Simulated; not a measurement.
# Magnetic state of Cr2CuSe4 from several starts

Does Cr2CuSe4 prefer parallel or opposed moments?

Main program and level: unnamed code; PBEsol with U = 3.5 eV on Cr d and U = 6 eV on Cu d; plane-wave spin-polarised DFT, collinear, default PAW files, self-consistent single point.

## 1. The structure

Symmetry: Fd-3m, No. 227, cubic system. Conventional cell: a = 10.337 Å, b = 10.337 Å, c = 10.337 Å, α = 90.00°, β = 90.00°, γ = 90.00°. Nearest to Cr lie 6 Se at 2.51 Å. Cu has 4 Se at 2.37 Å nearest. Nearest to Se lie 1 Cu at 2.37 Å and 3 Cr at 2.51 Å. Farther neighbours and most contacts between anions are not listed.

## 2. Start 1: ferro ++++++

The first start has every moment pointing the same way.

File input.yaml:

```yaml
crystal:
  lattice:
    - [0.0, 5.1685, 5.1685]
    - [5.1685, 0.0, 5.1685]
    - [5.1685, 5.1685, 0.0]
  atoms:
    - { symbol: Cr, position: [0.125, 0.125, 0.125], spin: 3.0 }
    - { symbol: Cr, position: [0.625, 0.125, 0.125], spin: 3.0 }
    - { symbol: Cr, position: [0.125, 0.125, 0.625], spin: 3.0 }
    - { symbol: Cr, position: [0.125, 0.625, 0.125], spin: 3.0 }
    - { symbol: Cu, position: [0.75, 0.75, 0.75], spin: 1.0 }
    - { symbol: Cu, position: [0.5, 0.5, 0.5], spin: 1.0 }
    - { symbol: Se, position: [0.88239, 0.88239, 0.88239] }
    - { symbol: Se, position: [0.89717, 0.36761, 0.36761] }
    - { symbol: Se, position: [0.88239, 0.88239, 0.35283] }
    - { symbol: Se, position: [0.36761, 0.89717, 0.36761] }
    - { symbol: Se, position: [0.35283, 0.88239, 0.88239] }
    - { symbol: Se, position: [0.36761, 0.36761, 0.36761] }
    - { symbol: Se, position: [0.88239, 0.35283, 0.88239] }
    - { symbol: Se, position: [0.36761, 0.36761, 0.89717] }
magnetization:
  spin_polarized: true
kpoints:
  mp_grid: { grid: [4, 4, 4] }
hamiltonian:
  xc: pbesol
  hubbard:
    sites:
      - { species: Cr, l: d, u_eff: 3.5 }
      - { species: Cu, l: d, u_eff: 6.0 }
    projectors: ortho-atomic
scf:
  occupations: { method: fermi_dirac, width: 0.1 }
checkpoint:
  write: ground.run
  compress: false
  write_wavefunctions: false
  write_every: 100000
```

The run is started by

```console
dft run input.yaml --threads 4 --pin off --max-ram 15360MiB --backend cpu --events-out ev --progress --plain --runs-dir out
```

Numbers of over 12 decimals in the logs are rounded to 6 here.

Log:

```text
Engine: dft, aarch64-unknown-linux-gnu
Pseudopotentials: kind: paw
Pseudopotential: Cr, paw, valence charge 14, recommended cutoff 420 eV (normal), Cr.paw
Pseudopotential: Cu, paw, valence charge 19, recommended cutoff 420 eV (normal), Cu.paw
Pseudopotential: Se, paw, valence charge 16, recommended cutoff 420 eV (normal), Se.paw
Functional definition: PBEsol
  exchange = pbesol_x
  correlation = pbesol_c
Crystal: 14 atoms, lattice volume = 276.136 Å³
Basis set: ecut = 420 eV, 5329 PW (Γ)
Bands: 142, of which v1, the nominal top of the filled ones, is band 111 counted from 1 (110 counted from 0)
Symmetry: 48 space group operations
Space group: Fd-3m (ITA 227), of the structure as read, at distance tolerance 6.5e-5 Å
Magnetic group: BNS 227.128 (UNI 1630), of the structure as read, at distance tolerance 6.5e-5 Å
k-points: 8 of 64
Non-local potential: Cr, projectors of the file, l = 0: 3, l = 1: 2, l = 2: 3, l = 3: 1
Non-local potential: Cu, projectors of the file, l = 0: 3, l = 1: 2, l = 2: 3, l = 3: 1
Non-local potential: Se, projectors of the file, l = 0: 2, l = 1: 2, l = 2: 3, l = 3: 1
PAW form: soft (Blöchl's): semilocal exchange-correlation on the pseudo side does not see the compensation charge
PAW frozen core: Cr, regenerated for the run's functional, and the local potential with it (the file was generated under x = pbe(κ = 0.804, μ = 0.219515), c = pbe(β = 0.066725))
PAW frozen core: Cu, regenerated for the run's functional, and the local potential with it (the file was generated under x = pbe(κ = 0.804, μ = 0.219515), c = pbe(β = 0.066725))
PAW frozen core: Se, regenerated for the run's functional, and the local potential with it (the file was generated under x = pbe(κ = 0.804, μ = 0.219515), c = pbe(β = 0.066725))
PAW one-centre angular grid: Cr, 590 points (default); XC on 64 Gauss nodes
PAW one-centre angular grid: Cu, 590 points (default); XC on 64 Gauss nodes
PAW one-centre angular grid: Se, 590 points (default); XC on 64 Gauss nodes
Initial density: superposition of atomic densities (chi_scale 0.1, normalization cell, long waves kept (reshape's long-wave potential 0.09 eV rms))
Starting moments: Σ|m| = 14 μB on 6 of 14 sites
Initial wavefunctions: pseudopotential atomic-orbital guess
Functional: x = pbesol(κ = 0.804, μ = 0.123457), c = pbesol(β = 0.046)
SCF iter   1: F=—  HF=-69972.581852 eV  |F-HF|=—  |Δ(HF+E_count)|=         —  Δρ=1.73e-1 (↑1.24e-1 ↓1.73e-1)  dr2=2.58e2  dr2_m=3.37e0  M=18.378 μB ∫|m|=19.110 μB  β_m=1.00  ethr=3.10e-3  ⟨swp⟩=5.2  Hψ=7698  notcnv=0  defer=16
preconditioner: auto → Kerker (q_TF=auto, 2.631 Å⁻¹)  [metal: Δε(μ)=0.003 eV  Ē_g=9.072 eV  σ=0.100 eV  W_gap=0.01  n_scr=64 (ndim 8)  ℏωp=21.7 eV  f_vac=0.031  D(μ)=18.92/eV (n_scr^D=180)]
spin=Collinear: Kerker preconditioning applied to the charge; magnetization (m = ρ↑ − ρ↓) channel mixes plain (no charge-response kernel on spin).
SCF iter   2: F=—  HF=-69971.327248 eV  |F-HF|=—  |Δ(HF+E_count)|=    1.25e0  Δρ=1.31e-1 (↑5.33e-2 ↓1.31e-1)  dr2=2.84e1  dr2_m=1.33e1  M=10.854 μB ∫|m|=15.831 μB  β_m=0.30  ethr=3.10e-3  ⟨swp⟩=3.9  Hψ=5669  notcnv=0  defer=209
SCF iter   3: F=—  HF=-69963.328344 eV  |F-HF|=—  |Δ(HF+E_count)|=    8.00e0  Δρ=6.65e-2 (↑3.74e-2 ↓6.65e-2)  dr2=4.79e0  dr2_m=5.87e0  M=11.383 μB ∫|m|=16.317 μB  β_m=0.30  ethr=3.10e-3  ⟨swp⟩=3.0  Hψ=5276  notcnv=0  defer=261
SCF iter   4: F=—  HF=-69964.286121 eV  |F-HF|=—  |Δ(HF+E_count)|=   9.58e-1  Δρ=5.34e-2 (↑5.34e-2 ↓1.50e-2)  dr2=6.31e0  dr2_m=2.72e0  M=11.842 μB ∫|m|=16.649 μB  β_m=0.30  ethr=2.16e-3  ⟨swp⟩=2.6  Hψ=4761  notcnv=0  defer=256
SCF iter   5: F=—  HF=-69963.901533 eV  |F-HF|=—  |Δ(HF+E_count)|=   3.85e-1  Δρ=3.62e-2 (↑1.61e-2 ↓3.62e-2)  dr2=9.27e-1  dr2_m=1.70e0  M=11.240 μB ∫|m|=16.655 μB  β_m=0.30  ethr=2.16e-3  ⟨swp⟩=2.9  Hψ=4396  notcnv=0  defer=262
SCF iter   6: F=—  HF=-69964.146390 eV  |F-HF|=—  |Δ(HF+E_count)|=   2.45e-1  Δρ=2.61e-2 (↑1.23e-2 ↓2.61e-2)  dr2=5.22e-1  dr2_m=9.09e-1  M=11.164 μB ∫|m|=16.631 μB  β_m=0.30  ethr=4.18e-4  ⟨swp⟩=2.2  Hψ=2851  notcnv=0  defer=252
SCF iter   7: F=—  HF=-69964.221345 eV  |F-HF|=—  |Δ(HF+E_count)|=   7.50e-2  Δρ=1.54e-2 (↑1.27e-2 ↓1.54e-2)  dr2=7.33e-2  dr2_m=4.93e-1  M=11.158 μB ∫|m|=16.674 μB  β_m=0.30  ethr=2.35e-4  ⟨swp⟩=2.1  Hψ=2779  notcnv=0  defer=252
Mixer restart at iter 7: flushing history
spin-set hold released at iteration 7 (site moments contracting): the magnetisation degrees of freedom join the quasi-Newton model from the next iteration; the mixer history was flushed
SCF iter   8: F=—  HF=-69964.304859 eV  |F-HF|=—  |Δ(HF+E_count)|=   8.35e-2  Δρ=1.10e-2 (↑9.67e-3 ↓1.10e-2)  dr2=4.48e-2  dr2_m=2.66e-1  M=11.127 μB ∫|m|=16.678 μB  β_m=0.65  ethr=3.30e-5  ⟨swp⟩=1.4  Hψ=2608  notcnv=0  defer=249
SCF iter   9: F=—  HF=-69964.412595 eV  |F-HF|=—  |Δ(HF+E_count)|=   1.08e-1  Δρ=9.44e-4 (↑9.44e-4 ↓8.26e-4)  dr2=1.08e-2  dr2_m=2.85e-4  M=11.055 μB ∫|m|=16.664 μB  β_m=0.82  ethr=2.02e-5  ⟨swp⟩=2.4  Hψ=3510  notcnv=0  defer=249
SCF iter  10: F=—  HF=-69964.414578 eV  |F-HF|=—  |Δ(HF+E_count)|=   1.98e-3  Δρ=1.27e-3 (↑1.27e-3 ↓3.79e-4)  dr2=6.79e-3  dr2_m=9.19e-4  M=11.045 μB ∫|m|=16.596 μB  β_m=0.90  ethr=4.88e-6  ⟨swp⟩=2.1  Hψ=3275  notcnv=0  defer=249
SCF iter  11: F=—  HF=-69964.414740 eV  |F-HF|=—  |Δ(HF+E_count)|=   1.62e-4  Δρ=3.70e-4 (↑3.70e-4 ↓2.62e-4)  dr2=2.08e-3  dr2_m=2.62e-5  M=11.058 μB ∫|m|=16.573 μB  β_m=0.95  ethr=3.06e-6  ⟨swp⟩=2.0  Hψ=2997  notcnv=0  defer=249
SCF iter  12: F=—  HF=-69964.414839 eV  |F-HF|=—  |Δ(HF+E_count)|=   9.90e-5  Δρ=1.92e-4 (↑1.92e-4 ↓1.44e-4)  dr2=5.25e-4  dr2_m=7.94e-6  M=11.057 μB ∫|m|=16.555 μB  β_m=0.97  ethr=9.35e-7  ⟨swp⟩=1.6  Hψ=2080  notcnv=0  defer=249
SCF iter  13: F=—  HF=-69964.415167 eV  |F-HF|=—  |Δ(HF+E_count)|=   3.28e-4  Δρ=4.74e-4 (↑4.74e-4 ↓3.77e-4)  dr2=1.26e-3  dr2_m=7.11e-6  M=11.059 μB ∫|m|=16.543 μB  β_m=0.65  ethr=2.37e-7  ⟨swp⟩=2.1  Hψ=3799  notcnv=0  defer=249  recentre
SCF iter  14: F=—  HF=-69964.414888 eV  |F-HF|=—  |Δ(HF+E_count)|=   2.79e-4  Δρ=3.84e-5 (↑3.84e-5 ↓3.47e-5)  dr2=1.86e-5  dr2_m=9.50e-7  M=11.059 μB ∫|m|=16.537 μB  β_m=0.70  ethr=2.37e-7  ⟨swp⟩=2.1  Hψ=3794  notcnv=0  defer=249
SCF iter  15: F=—  HF=-69964.414899 eV  |F-HF|=—  |Δ(HF+E_count)|=   1.07e-5  Δρ=4.28e-5 (↑4.28e-5 ↓2.13e-5)  dr2=9.09e-6  dr2_m=1.48e-6  M=11.059 μB ∫|m|=16.536 μB  β_m=0.82  ethr=8.37e-9  ⟨swp⟩=2.0  Hψ=3928  notcnv=0  defer=254
SCF iter  16: F=—  HF=-69964.414900 eV  |F-HF|=—  |Δ(HF+E_count)|=   1.16e-6  Δρ=2.29e-5 (↑2.29e-5 ↓6.77e-6)  dr2=2.09e-6  dr2_m=4.82e-7  M=11.059 μB ∫|m|=16.538 μB  β_m=0.84  ethr=4.10e-9  ⟨swp⟩=2.2  Hψ=2986  notcnv=0  defer=254
SCF iter  17: F=-69964.414900 eV  HF=-69964.414900 eV  |F-HF|=7.20e-9  |Δ(HF+E_count)|=   2.46e-7  Δρ=4.36e-6 (↑1.80e-6 ↓4.36e-6)  dr2=4.92e-8  dr2_m=1.83e-8  M=11.059 μB ∫|m|=16.539 μB  ethr=4.50e-11  ⟨swp⟩=2.1  Hψ=6165  notcnv=0
SCF 1 converged in 17 iterations: F = -69964.414900 eV  dr2 = 4.92e-8
  greatest PAW one-centre occupation: 1.000 electrons in one spin orbital (limit 2), on the Cu atom at site 5 (counted from 0), in its partial waves of l = 0
SCF converged after 17 iterations
Magnetization: 11.0586 μB (116.5293 up, 105.4707 down)
Absolute magnetization: 16.4114 μB (∫|ρ↑−ρ↓|, with the PAW one-centre terms)
Spin contamination: 1.6594 ħ² per cell (⟨S²⟩ above its minimum at these occupations)
Per-site moments (μB) at R_I (Å): [(3.067665, 1.035451), (3.067665, 1.035451), (3.067665, 1.035451), (3.067665, 1.035451), (-0.071272, 0.977765), (-0.071272, 0.977765), (-0.209097, 0.977765), (-0.209097, 0.977765), (-0.209097, 0.977765), (-0.209097, 0.977765), (-0.209097, 0.977765), (-0.209097, 0.977765), (-0.209097, 0.977765), (-0.209097, 0.977765)]
Free energy (F): -69964.414900 eV
Harris-Foulkes:  -69964.414900 eV  (|F-HF|=7.20e-9)
Internal energy: -69964.277709 eV  (E = F + TS)
E sigma→0 (E₀):  -69964.346304 eV
Entropy (-TS):   -0.137191 eV (-9.799 meV/atom)
Fermi energy:    9.806966 eV
--- Per-component energies (eV) ---
  E_band       = -4868.523874
  E_kinetic    = 2921.856536
  E_local      = -35916.858351  (includes V_loc(G=0)·N_el)
  E_nonlocal   = -3596.742279
  E_hartree    = 16840.345996
  E_xc         = -1553.771544
  E_vxc        = -1718.763159  (∫ρ·V_xc dr)
  E_hubbard    = 8.516810  (on-site DFT+U / exact-exchange correction)
  E_vhub       = -75.565597  (the Hubbard potential's part of the band-sum identity)
  E_paw        = -22896.222316  (= ΣΔE_a)
  E_vpaw       = -163.134327  (= ΣTr[D̂ρ^β])
  E_aug_tail   = -0.002711  (compensation charges beyond the density's cutoff)
  E_ewald      = -25780.519855
  E_core_change = 9.120006  (= ΣΔE_core)
  E_smearing   = -0.137191  (= −TS)
  E_closure    = -0.000000  (closes the sum)
  Σ components = -69964.414900   (vs F -69964.414900, Δ=0.00e0)
Occupation matrices written to <dir>
```

Run time: 20 s. Hardware: 4 threads of Arm Neoverse V1, shared host; peak memory 1.4 GiB.

Site moment by atom:

| atom | site moment (μB) |
| --- | --- |
| Cr1 | 3.07 |
| Cr2 | 3.07 |
| Cr3 | 3.07 |
| Cr4 | 3.07 |
| Cu5 | -0.07 |
| Cu6 | -0.07 |
| Se7 | -0.21 |
| Se8 | -0.21 |
| Se9 | -0.21 |
| Se10 | -0.21 |
| Se11 | -0.21 |
| Se12 | -0.21 |
| Se13 | -0.21 |
| Se14 | -0.21 |

The run ends ferromagnetic, with moments up to 3.07 μB; some typed moments fell under 0.15 μB.

## 3. Order 2, typed as antiferro ++−−+−

Opposed moments come next; the k mesh has the same density, so that energies compare.

To compare like with like, the orbital state of the lowest run so far is carried over.

File input.yaml:

```yaml
crystal:
  lattice:
    - [0.0, 5.1685, 5.1685]
    - [5.1685, 0.0, 5.1685]
    - [5.1685, 5.1685, 0.0]
  atoms:
    - { symbol: Cr, position: [0.125, 0.125, 0.125], spin: 3.0 }
    - { symbol: Cr, position: [0.625, 0.125, 0.125], spin: 3.0 }
    - { symbol: Cr, position: [0.125, 0.125, 0.625], spin: -3.0 }
    - { symbol: Cr, position: [0.125, 0.625, 0.125], spin: -3.0 }
    - { symbol: Cu, position: [0.75, 0.75, 0.75], spin: 1.0 }
    - { symbol: Cu, position: [0.5, 0.5, 0.5], spin: -1.0 }
    - { symbol: Se, position: [0.88239, 0.88239, 0.88239] }
    - { symbol: Se, position: [0.89717, 0.36761, 0.36761] }
    - { symbol: Se, position: [0.88239, 0.88239, 0.35283] }
    - { symbol: Se, position: [0.36761, 0.89717, 0.36761] }
    - { symbol: Se, position: [0.35283, 0.88239, 0.88239] }
    - { symbol: Se, position: [0.36761, 0.36761, 0.36761] }
    - { symbol: Se, position: [0.88239, 0.35283, 0.88239] }
    - { symbol: Se, position: [0.36761, 0.36761, 0.89717] }
magnetization:
  spin_polarized: true
kpoints:
  mp_grid: { grid: [4, 4, 4] }
hamiltonian:
  xc: pbesol
  hubbard:
    occupation_matrices:
      a0_more:
        matrix:
          - [0.5875, -0.0039, -0.0039, 0.0, -0.0078]
          - [-0.0039, 0.9797, 0.0012, -0.0068, -0.0012]
          - [-0.0039, 0.0012, 0.9797, 0.0068, -0.0012]
          - [0.0, -0.0068, 0.0068, 0.5875, 0.0]
          - [-0.0078, -0.0012, -0.0012, 0.0, 0.9797]
      a0_less:
        matrix:
          - [0.2528, -0.0004, -0.0004, 0.0, -0.0007]
          - [-0.0004, 0.0575, 0.0003, -0.0006, -0.0003]
          - [-0.0004, 0.0003, 0.0575, 0.0006, -0.0003]
          - [0.0, -0.0006, 0.0006, 0.2528, 0.0]
          - [-0.0007, -0.0003, -0.0003, 0.0, 0.0575]
      a1_more:
        matrix:
          - [0.5875, 0.0039, -0.0039, 0.0, 0.0078]
          - [0.0039, 0.9797, -0.0012, 0.0068, -0.0012]
          - [-0.0039, -0.0012, 0.9797, 0.0068, 0.0012]
          - [0.0, 0.0068, 0.0068, 0.5875, 0.0]
          - [0.0078, -0.0012, 0.0012, 0.0, 0.9797]
      a1_less:
        matrix:
          - [0.2528, 0.0004, -0.0004, 0.0, 0.0007]
          - [0.0004, 0.0575, -0.0003, 0.0006, -0.0003]
          - [-0.0004, -0.0003, 0.0575, 0.0006, 0.0003]
          - [0.0, 0.0006, 0.0006, 0.2528, 0.0]
          - [0.0007, -0.0003, 0.0003, 0.0, 0.0575]
      a2_more:
        matrix:
          - [0.5875, 0.0039, 0.0039, 0.0, -0.0078]
          - [0.0039, 0.9797, 0.0012, 0.0068, 0.0012]
          - [0.0039, 0.0012, 0.9797, -0.0068, 0.0012]
          - [0.0, 0.0068, -0.0068, 0.5875, 0.0]
          - [-0.0078, 0.0012, 0.0012, 0.0, 0.9797]
      a2_less:
        matrix:
          - [0.2528, 0.0004, 0.0004, 0.0, -0.0007]
          - [0.0004, 0.0575, 0.0003, 0.0006, 0.0003]
          - [0.0004, 0.0003, 0.0575, -0.0006, 0.0003]
          - [0.0, 0.0006, -0.0006, 0.2528, 0.0]
          - [-0.0007, 0.0003, 0.0003, 0.0, 0.0575]
      a3_more:
        matrix:
          - [0.5875, -0.0039, 0.0039, 0.0, 0.0078]
          - [-0.0039, 0.9797, -0.0012, -0.0068, 0.0012]
          - [0.0039, -0.0012, 0.9797, -0.0068, -0.0012]
          - [0.0, -0.0068, -0.0068, 0.5875, 0.0]
          - [0.0078, 0.0012, -0.0012, 0.0, 0.9797]
      a3_less:
        matrix:
          - [0.2528, -0.0004, 0.0004, 0.0, 0.0007]
          - [-0.0004, 0.0575, -0.0003, -0.0006, 0.0003]
          - [0.0004, -0.0003, 0.0575, -0.0006, -0.0003]
          - [0.0, -0.0006, -0.0006, 0.2528, 0.0]
          - [0.0007, 0.0003, -0.0003, 0.0, 0.0575]
      a4_more:
        matrix:
          - [0.9944, 0.0, 0.0, 0.0, 0.0]
          - [0.0, 0.9858, 0.0, 0.0, 0.0]
          - [0.0, 0.0, 0.9858, 0.0, 0.0]
          - [0.0, 0.0, 0.0, 0.9944, 0.0]
          - [0.0, 0.0, 0.0, 0.0, 0.9858]
      a4_less:
        matrix:
          - [0.9877, 0.0, 0.0, 0.0, 0.0]
          - [0.0, 0.9737, 0.0, 0.0, 0.0]
          - [0.0, 0.0, 0.9737, 0.0, 0.0]
          - [0.0, 0.0, 0.0, 0.9877, 0.0]
          - [0.0, 0.0, 0.0, 0.0, 0.9737]
      a5_more:
        matrix:
          - [0.9944, 0.0, 0.0, 0.0, 0.0]
          - [0.0, 0.9858, 0.0, 0.0, 0.0]
          - [0.0, 0.0, 0.9858, 0.0, 0.0]
          - [0.0, 0.0, 0.0, 0.9944, 0.0]
          - [0.0, 0.0, 0.0, 0.0, 0.9858]
      a5_less:
        matrix:
          - [0.9877, 0.0, 0.0, 0.0, 0.0]
          - [0.0, 0.9737, 0.0, 0.0, 0.0]
          - [0.0, 0.0, 0.9737, 0.0, 0.0]
          - [0.0, 0.0, 0.0, 0.9877, 0.0]
          - [0.0, 0.0, 0.0, 0.0, 0.9737]
    sites:
      - { site: 0, l: d, u_eff: 3.5, starting_ns: [{ spin: up, occupation_matrix: a0_more }, { spin: down, occupation_matrix: a0_less }] }
      - { site: 1, l: d, u_eff: 3.5, starting_ns: [{ spin: up, occupation_matrix: a1_more }, { spin: down, occupation_matrix: a1_less }] }
      - { site: 2, l: d, u_eff: 3.5, starting_ns: [{ spin: up, occupation_matrix: a2_less }, { spin: down, occupation_matrix: a2_more }] }
      - { site: 3, l: d, u_eff: 3.5, starting_ns: [{ spin: up, occupation_matrix: a3_less }, { spin: down, occupation_matrix: a3_more }] }
      - { site: 4, l: d, u_eff: 6.0, starting_ns: [{ spin: up, occupation_matrix: a4_more }, { spin: down, occupation_matrix: a4_less }] }
      - { site: 5, l: d, u_eff: 6.0, starting_ns: [{ spin: up, occupation_matrix: a5_less }, { spin: down, occupation_matrix: a5_more }] }
    projectors: ortho-atomic
scf:
  occupations: { method: fermi_dirac, width: 0.1 }
  lower_state_search: "off"
checkpoint:
  write: ground.run
  compress: false
  write_wavefunctions: false
  write_every: 100000
```

Log:

```text
Warning: crystal.symmetry: narrowed to the stabiliser of the occupation matrices — unitary ops 4 → 2, anti-unitary 4 → 2; lowered by the specified shells (site 0, l: d), (site 1, l: d), (site 2, l: d), (site 3, l: d); largest admitted image defect 4.4e-16, smallest excluded 8.0e-5 — at a rounding scale rather than a splitting's, so precision (not physics) most likely lowered the group: (i) a fixed point transcribed at too few decimals — re-emit the block at full precision (to 7 decimals or more, rounded to nearest) from a symmetrised source (a converged report's `n_mat` / `n_mat_spinor`) (of a frozen-density pass: [rest of the remark cut]
[...]
Crystal: 14 atoms, lattice volume = 276.136 Å³
Basis set: ecut = 420 eV, 5329 PW (Γ)
Bands: 142, of which v1, the nominal top of the filled ones, is band 111 counted from 1 (110 counted from 0)
Symmetry: 2 space group operations
k-points: 24 of 64 (time reversal used)
[...]
Starting moments: Σ|m| = 14 μB on 6 of 14 sites
[...]
SCF iter   1: F=—  HF=-69972.208642 eV  |F-HF|=—  |Δ(HF+E_count)|=         —  Δρ=1.19e-1 (↑1.19e-1 ↓1.19e-1)  dr2=1.60e2  dr2_m=1.03e0  M=0.000 μB ∫|m|=17.166 μB  β_m=1.00  ethr=3.10e-3  ⟨swp⟩=5.0  Hψ=22997  notcnv=0  defer=114
[...]
SCF iter  18: F=-69964.042970 eV  HF=-69964.042970 eV  |F-HF|=2.91e-9  |Δ(HF+E_count)|=   7.79e-9  Δρ=1.12e-6 (↑7.54e-7 ↓1.12e-6)  dr2=5.67e-9  dr2_m=1.06e-9  M=-0.000 μB ∫|m|=14.832 μB  ethr=2.74e-11  ⟨swp⟩=1.0  Hψ=18173  notcnv=0
SCF 1 converged in 18 iterations: F = -69964.042970 eV  dr2 = 5.67e-9
[...]
SCF converged after 18 iterations
an eigenvalue changed by more than its tolerance at an iteration that met the thresholds in force, so the SCF went on 1 time: the last check found none over its tolerance
Magnetization: -0.0000 μB (111.0000 up, 111.0000 down)
Absolute magnetization: 14.8463 μB (∫|ρ↑−ρ↓|, with the PAW one-centre terms)
[...]
Per-site moments (μB) at R_I (Å): [(3.004627, 1.035451), (3.004627, 1.035451), (-3.004627, 1.035451), (-3.004627, 1.035451), (2.1982749551859895e-6, 0.977765), (-2.299471114980152e-6, 0.977765), (0.045386, 0.977765), (0.045383, 0.977765), (-0.045383, 0.977765), (-0.045386, 0.977765), (0.045386, 0.977765), (0.045383, 0.977765), (-0.045383, 0.977765), (-0.045386, 0.977765)]
Free energy (F): -69964.042970 eV
[...]
Internal energy: -69963.874481 eV  (E = F + TS)
E sigma→0 (E₀):  -69963.958726 eV
Entropy (-TS):   -0.168489 eV (-12.035 meV/atom)
Fermi energy:    9.746388 eV
[...]
--- Specified on-site occupations, and those of the state reported ---
  electrons in the specified blocks: 38.8542 specified, 38.8152 found
  site 0 (l=d) ↑: largest change of an orbital's occupation 0.0399; electrons 4.1141 specified, 4.0770 found; spectral distance 0.0399
[...]
site 2 (l=d) ↓: largest change of an orbital's occupation 0.0399; electrons 4.1141 specified, 4.0770 found; spectral distance 0.0399
[...]
and 4 further, of a largest change up to 0.0076
Occupation matrices written to <dir>
```

Run time: 1.8 min. Hardware: 4 threads; peak memory 2.1 GiB.

Site moment by atom:

```csv
atom,site moment (μB)
Cr1,3.00
Cr2,3.00
Cr3,-3.00
Cr4,-3.00
Cu5,0.00
Cu6,0.00
Se7,0.05
Se8,0.05
Se9,-0.05
Se10,-0.05
Se11,0.05
Se12,0.05
Se13,-0.05
Se14,-0.05
```

The run ends antiferromagnetic, with moments up to 3.00 μB; some typed moments fell under 0.15 μB, 26.6 meV an atom above the first run in free energy.

(Part 1 of 2 ends here.)

[Logs and program files are shortened in this print: banners, set-up blocks, solver, clock and traceback lines can be left out without a mark of their own.]

[Logs are printed without paths, hosts, clocks, repeated set-up lines and the standing remarks that a program may print on its own settings, such as how far it seeks lower states.]

[Hosts, paths, dates, database ids (printed as entryN), source tags and the programs' standing remarks are cut or masked in the printed files.]

[Where a cell is said to come from a database of computed structures, the database is the Materials Project.]
